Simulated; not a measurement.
# The self-interstitial K_i (8-fold void) in KCl (Fm-3m) at charge 0, part 2 of 2

Wanted: the geometry of K_i (8-fold void) at charge 0 in KCl (Fm-3m), and the states that it brings. We take a cell of 54 host atoms with 1 K put in.

Plane-wave PAW DFT, PBEsol and r2SCAN; relaxation and single points of a defect supercell.

So far: The starting structure; Relaxation, PBEsol.

### 3. Single point on the relaxed structure

Level of this step: plane-wave PAW DFT, PBEsol; single point of a neutral defect supercell on the structure relaxed with PBEsol.

The relaxed structure is kept and the sampling changed to a 2×2×2 shifted mesh. This run also reports how far each state near the gap is spread, and the spin density at the nuclei.

The sampling is now a 2×2×2 shifted mesh.

Input file q0_M1.point/input.yaml:

```yaml
crystal:
  checkpoint: "../q0_M1.relax.run"
  host: checkpoint
basis:
  ecutwfc: 420
  xc_grid: 2
hamiltonian:
  xc: pbesol
kpoints:
  mp_grid: { grid: [2, 2, 2], shift: [0.5, 0.5, 0.5] }
magnetization:
  spin_polarized: true
  initial_magnetization: 1
  spin_locking: { lock_magnetization: hard }
scf:
  occupations: { method: fermi_dirac, width: 0.01 }
  max_iter: 60
output:
  forces: true
  eigenvalues: true
  charged_corrections:
    epsilon: 2.38
    static_epsilon: 5.25
    defect_position: [0.75, 0.083333, 0.75]
  eigenstates: { localisation: true }
  populations: true
  efg: {}
checkpoint:
  read: "../q0_M1.relax.run"
  write: "../q0_M1.point.run"
  compress: false
  write_wavefunctions: false
  write_every: 100000
```

Command:

```sh
dft run input.yaml --threads 4 --pin off --max-ram 14131MiB --backend cpu --events-out ev --progress --plain --runs-dir out
```

Numbers of over 12 decimals in the logs are rounded to 6 here.

What it wrote:

```text
[...]
crystal.checkpoint: the structure is that of <dir>, a `relax` run, at its step 5: its result, under pbesol at a charge of 0 e; 55 atoms read, 0 with a starting moment; crystal.structure_sha256 for this input is
[...]
Crystal: 55 atoms, lattice volume = 1642.389 Å³
Basis set: ecut = 420 eV, 32143 PW (Γ), exchange–correlation on 180×180×180 points (8 copies of the dense FFT grid, shifted against one another)
Bands: 276, of which v1, the nominal top of the filled ones, is band 221 counted from 1 (220 counted from 0)
Symmetry: 1 space group operations
[...]
k-points: 4 of 8 (time reversal used)
[...]
Starting moments: Σ|m| = 1 μB on 55 of 55 sites; this step starts from the density that it was given
[...]
SCF iter   7: F=-71193.477542 eV  HF=-71193.477542 eV  |F-HF|=5.82e-10  |Δ(HF+E_count)|=   6.27e-8  Δρ=1.62e-7 (↑1.62e-7 ↓1.43e-7)  dr2=2.68e-9  dr2_m=2.99e-11  M=1.000 μB ∫|m|=1.031 μB  ethr=7.36e-12  ⟨swp⟩=3.6  Hψ=4768  notcnv=0
SCF 1 converged in 7 iterations: F = -71193.477542 eV  dr2 = 2.68e-9
[...]
SCF converged after 7 iterations
Stability checked in part: among states of this total moment the steps that led to this state did not find it unstable. No probe was made; neither looks for a lower state of another moment (fixed_total_moment; see scf.lower_state_search)
Magnetization: 1.0000 μB (221.0000 up, 220.0000 down)
Absolute magnetization: 1.0323 μB (∫|ρ↑−ρ↓|, with the PAW one-centre terms)
[...]
Per-site moments (μB) at R_I (Å): [(0.0042486, 1.269103), (0.0023646, 1.279859), (0.0041361, 1.269784), [... 52 left out ...]
Free energy (F): -71193.477542 eV
[...]
Internal energy: -71193.477542 eV  (E = F + TS)
E sigma→0 (E₀):  -71193.477542 eV
Fermi energy:    6.499017 (↑ 6.851282, ↓ 3.719412) eV
[...]
--- Forces (eV/Å), atoms counted from 1 ---
  atom   1  K     -0.00153582    -0.01288159    -0.00106515
  atom   2  Cl     0.00219551    -0.00152028     0.00228835
  atom   3  K      0.01227278    -0.00030341    -0.00692865
  [... 1 atom left out ...]
  atom   5  K     -0.00227547     0.00280171     0.00048434
  [... 18 atoms left out ...]
  atom  24  Cl     0.02833293    -0.02302099    -0.02412331
  [... 12 atoms left out ...]
  atom  37  K      0.00108571     0.00157459     0.00259421
  [... 2 atoms left out ...]
  atom  40  Cl    -0.02252569    -0.02072142     0.03017278
  atom  41  K     -0.00445015    -0.00709982    -0.00524280
  atom  42  Cl     0.02523360     0.02352205     0.02153845
  [... 4 atoms left out ...]
  atom  47  K      0.00188276     0.00097555     0.00327135
  [... 6 atoms left out ...]
  atom  54  Cl    -0.02214878     0.02973926    -0.02015829
  atom  55  K     -0.00292456    -0.00626863    -0.00574986
  max |Σ_I F_I| component: 7.54e-6 eV/Å
--- PAW observables at the nuclei: V_zz in 10²¹ V/m², potentials from the cell's mean, atoms counted from 1 ---
  [... 4 lines on atoms farther from the defect left out ...]
  atom   3  K  V_zz =    -0.142228   η = 0.3842   by run symmetry: allowed
            electrostatic potential = -2062.893007 V   contact ρ = 34665.870531 e/Å³   contact ρ_s (e/Å³): all electrons +0.371614, valence +0.366799
  [... 2 lines on atoms farther from the defect left out ...]
  atom   5  K  V_zz =    +2.081387   η = 0.0031   by run symmetry: allowed
[...]
atom  24  Cl V_zz =    -0.526885   η = 0.0065   by run symmetry: allowed
[...]
atom  37  K  V_zz =    +2.076419   η = 0.0079   by run symmetry: allowed
[...]
atom  40  Cl V_zz =    -0.527266   η = 0.0432   by run symmetry: allowed
[...]
atom  41  K  V_zz =    +2.076313   η = 0.0030   by run symmetry: allowed
[...]
atom  42  Cl V_zz =    -0.505940   η = 0.0294   by run symmetry: allowed
[...]
atom  47  K  V_zz =    +2.053158   η = 0.0054   by run symmetry: allowed
[...]
atom  54  Cl V_zz =    -0.541361   η = 0.0498   by run symmetry: allowed
[...]
atom  55  K  V_zz =    -0.050056   η = 0.8559   by run symmetry: allowed
[...]
--- Band table (eV; the first three rows and the last of 8) ---
[...]
[... further k-points left out ...]
--- Löwdin populations: 55 sites ---
  site symbol       q [e]    m [muB]
     0      K      8.2656     0.0265
     1     Cl      7.7007     0.0045
     2      K      8.2644     0.0254
  [... 1 atom left out ...]
     4      K      8.2720     0.0520
  [... 18 atoms left out ...]
    23     Cl      7.6981     0.0093
  [... 12 atoms left out ...]
    36      K      8.2721     0.0521
  [... 2 atoms left out ...]
    39     Cl      7.6981     0.0093
    40      K      8.2751     0.0550
    41     Cl      7.6981     0.0094
  [... 4 atoms left out ...]
    46      K      8.2715     0.0512
  [... 6 atoms left out ...]
    53     Cl      7.6981     0.0093
    54      K      8.2706     0.0696
  spilling = 0.003886 (of n_electrons = 441.000000)
```

Wall time 3.9 min (4 threads of Arm Neoverse V2, shared host); peak memory 8.2 GiB; 15 min of CPU time.

Reading the cycles: dr2 is the Hartree energy of the density residual (eV), the measure of convergence; HF is the Harris–Foulkes estimate of the energy, which meets the free energy F at convergence.

Under PBEsol at a 2×2×2 shifted mesh the largest force component on this structure is 0.03 eV/Å.

From eigenstates.tsv, first k-point; energies on the run's zero. The participation number counts the atoms that a state is spread over, of 55; bands count from 0.

```csv
spin,band,energy (eV),occupation,participation,largest share on,share
down,214,0.956,1.00,18.3,Cl2,0.09
down,215,0.960,1.00,18.2,Cl12,0.11
down,216,0.960,1.00,18.3,Cl2,0.12
down,217,1.023,1.00,17.7,Cl12,0.09
down,218,1.086,1.00,20.2,Cl6,0.09
down,219,1.087,1.00,20.1,Cl48,0.09
down,220,6.344,0.00,52.4,K37,0.03
down,221,7.428,0.00,47.6,K41,0.04
down,222,7.619,0.00,37.6,K55,0.07
down,223,7.620,0.00,37.7,K55,0.07
down,224,7.762,0.00,50.4,Cl34,0.03
up,215,0.955,1.00,18.1,Cl12,0.11
up,216,0.955,1.00,18.2,Cl2,0.12
up,217,1.018,1.00,17.6,Cl12,0.09
up,218,1.082,1.00,20.2,Cl6,0.09
up,219,1.082,1.00,20.1,Cl48,0.09
up,220,6.266,1.00,51.5,K37,0.03
up,221,7.344,0.00,45.5,K41,0.05
up,222,7.532,0.00,33.9,K55,0.08
up,223,7.534,0.00,34.0,K55,0.08
up,224,7.693,0.00,49.4,Cl34,0.03
up,225,7.734,0.00,30.4,K5,0.09
```

Löwdin populations of the atoms near the centre, and their excess over far atoms of the same element, which can also hold differences between inequivalent host sites (the log counts sites from 0):

```csv
atom,distance from the centre (Å),electrons,excess
K55,0.01,8.271,0.011
Cl40,2.81,7.698,-0.002
Cl24,2.81,7.698,-0.002
Cl42,2.81,7.698,-0.002
Cl54,2.82,7.698,-0.002
K47,3.15,8.272,0.012
K41,3.15,8.275,0.015
K5,3.15,8.272,0.012
```

The atoms' spheres hold 0.19 of the 1 μB, none over 0.01 μB.

Isotropic hyperfine couplings from the contact spin densities (Fermi contact term with core polarisation, no dipolar part), the largest:

```csv
atom,isotope,distance from the centre (Å),contact spin density (e/Å³),A (MHz)
Cl42,35Cl,2.81,1.01,65.7
Cl54,35Cl,2.82,0.982,63.8
Cl24,35Cl,2.81,0.981,63.7
Cl40,35Cl,2.81,0.979,63.6
Cl52,35Cl,5.24,0.564,36.6
Cl36,35Cl,5.24,0.564,36.6
Cl22,35Cl,5.24,0.563,36.6
Cl50,35Cl,5.24,0.522,33.9
Cl18,35Cl,5.24,0.522,33.9
Cl20,35Cl,5.24,0.521,33.8
```

### 4. Single point, r2SCAN

r2SCAN on the same structure is run to see how far the result rests on the functional, though not on the errors that semilocal functionals share; the sampling changes too, to one point at (¼, ¼, ¼), so differences hold both changes.

The sampling is now one point at (¼, ¼, ¼).

Input file q0_M1.r2scan/input.yaml:

```yaml
crystal:
  checkpoint: "../q0_M1.relax.run"
  host: checkpoint
basis:
  ecutwfc: 500
  xc_grid: 2
hamiltonian:
  xc: r2scan
kpoints:
  mp_grid: { grid: [1, 1, 1], shift: [0.25, 0.25, 0.25] }
magnetization:
  spin_polarized: true
  initial_magnetization: 1
  spin_locking: { lock_magnetization: hard }
scf:
  occupations: { method: fermi_dirac, width: 0.01 }
  max_iter: 60
output:
  forces: true
  eigenvalues: true
  charged_corrections:
    epsilon: 2.38
    static_epsilon: 5.25
    defect_position: [0.75, 0.083333, 0.75]
checkpoint:
  write: "../q0_M1.r2scan.run"
  compress: false
  write_wavefunctions: false
  write_every: 100000
```

What it wrote:

```text
[...]
Warning: This run holds its total moment fixed (magnetization.spin_locking.lock_magnetization: hard) and mixes its density by anderson or broyden (scf.mixing.algorithm, typed or taken by auto). [...]
[...]
Crystal: 55 atoms, lattice volume = 1642.389 Å³
Basis set: ecut = 500 eV, 41655 PW (Γ), exchange–correlation on 200×200×200 points (8 copies of the dense FFT grid, shifted against one another)
Bands: 276, of which v1, the nominal top of the filled ones, is band 221 counted from 1 (220 counted from 0)
Symmetry: 1 space group operations
[...]
k-points: 1
[...]
Starting moments: Σ|m| = 1 μB on 55 of 55 sites
[...]
E sigma→0 (E₀):  -72562.345886 eV
Fermi energy:    6.767135 (↑ 7.268517, ↓ 3.777965) eV
[...]
--- Forces (eV/Å), atoms counted from 1 ---
  atom   1  K     -0.00374562    -0.00510118    -0.00302059
  atom   2  Cl    -0.00096404    -0.00314905    -0.00075748
  atom   3  K      0.00606406     0.00314194    -0.00311961
  [... 1 atom left out ...]
  atom   5  K      0.04298626    -0.04498414    -0.04821148
  [... 18 atoms left out ...]
  atom  24  Cl     0.03047053    -0.03635031    -0.03783038
  [... 12 atoms left out ...]
  atom  37  K     -0.04689523    -0.04596971     0.04909135
  [... 2 atoms left out ...]
  atom  40  Cl    -0.03601680    -0.03355938     0.03254555
  atom  41  K      0.04864018     0.04530264     0.04778426
  atom  42  Cl     0.03670113     0.03439318     0.03134920
  [... 4 atoms left out ...]
  atom  47  K     -0.04523237     0.04592536    -0.04353532
  [... 6 atoms left out ...]
  atom  54  Cl    -0.03597389     0.03316332    -0.03327438
  atom  55  K      0.00202619    -0.00026658    -0.00044229
  max |Σ_I F_I| component: 2.49e-3 eV/Å
--- Band table (eV) ---
[...]
[key lines of the parts left out:]
SCF converged after 15 iterations
Magnetization: 1.0000 μB (221.0000 up, 220.0000 down)
Free energy (F): -72562.345886 eV
```

Run time: 2 min. Hardware: 4 threads; peak memory 6.1 GiB.

Under r2SCAN at one point at (¼, ¼, ¼) the largest force component on this structure is 0.05 eV/Å. Filled and empty levels lie 0.06 eV apart, against 0.08 eV under PBEsol at the same k-points.

The atoms' spheres hold 0.20 of the 1 μB, none over 0.01 μB.

From the caveats of place-levels on the PBEsol run of this state at a 2×2×2 shifted mesh, each cut to its opening words:

- charge 0 (1 μB): its alignment with the host at atomic sites is doubtful: the mean over the far sites moves by -0.0543 eV from their farther parts to their nearer, more than [...]
- charge 0 (1 μB): its displacements don't fall off away from the defect: farther atoms stand 0.037 Å off the host's places
- charge 0 (1 μB): its moments are held at its close (magnetization.spin_locking), by a field of 0.155 eV a Bohr magneton, and its energy and levels are of the state that this [...]

### 5. What came out

```json
{"charge": "0", "total moment": "1.00 μB, locked in the input", "energy gained in the first finished relaxation of this state as set up": "1.48 eV, from the start as set up", "largest displacement from the places given at the start (PBEsol)": "0.45 Å", "neighbours of K55 (PBEsol)": "Cl 2.81, Cl 2.81, Cl 2.81, Cl 2.81, K 3.15, K 3.15, K 3.15, K 3.15 Å", "states at the filling edge": "highest filled above lowest empty"}
```

What this shows: At charge 0 the cell relaxes by 1.48 eV from its start (a figure that depends in part on that start) in its first finished relaxation; after the last one (PBEsol) atoms stand up to 0.45 Å from the places given at the start. place-levels (PBEsol) holds charge 0 at 1 μB, and puts (+1/0) at 5.14 eV and (0/−1) at 5.15 eV (with band filling) above the valence top, with a gap of 5.10 eV. The energy fell by 1.477 eV from the randomly displaced start; against the sites as typed, K37 ends farthest off, by 0.45 Å, once the mean shift is taken out. Under PBEsol at a 2×2×2 shifted mesh, the highest filled level lies above the lowest empty one, over k-points or spin channels, under a smearing of 0.01 eV. Under PBEsol the spin or a carrier reads as spread out; as far as it is, those hyperfine couplings shrink as the cell grows and aren't those of a centre alone. Keep in mind: PBEsol makes the gap too small and tends to spread out bound carriers.

[Logs are printed without paths, hosts, clocks, repeated set-up lines and the standing remarks that a program may print on its own settings, such as how far it seeks lower states.]

[Hosts, paths, dates, database ids (printed as entryN), source tags and the programs' standing remarks are cut or masked in the printed files.]

[A defect's name tells the site on which it was built; relaxed atoms can leave that site.]

[For some hosts the program warned that the k-mesh of the response run may be too coarse for force constants and the static dielectric constant; such warnings are not shown here.]
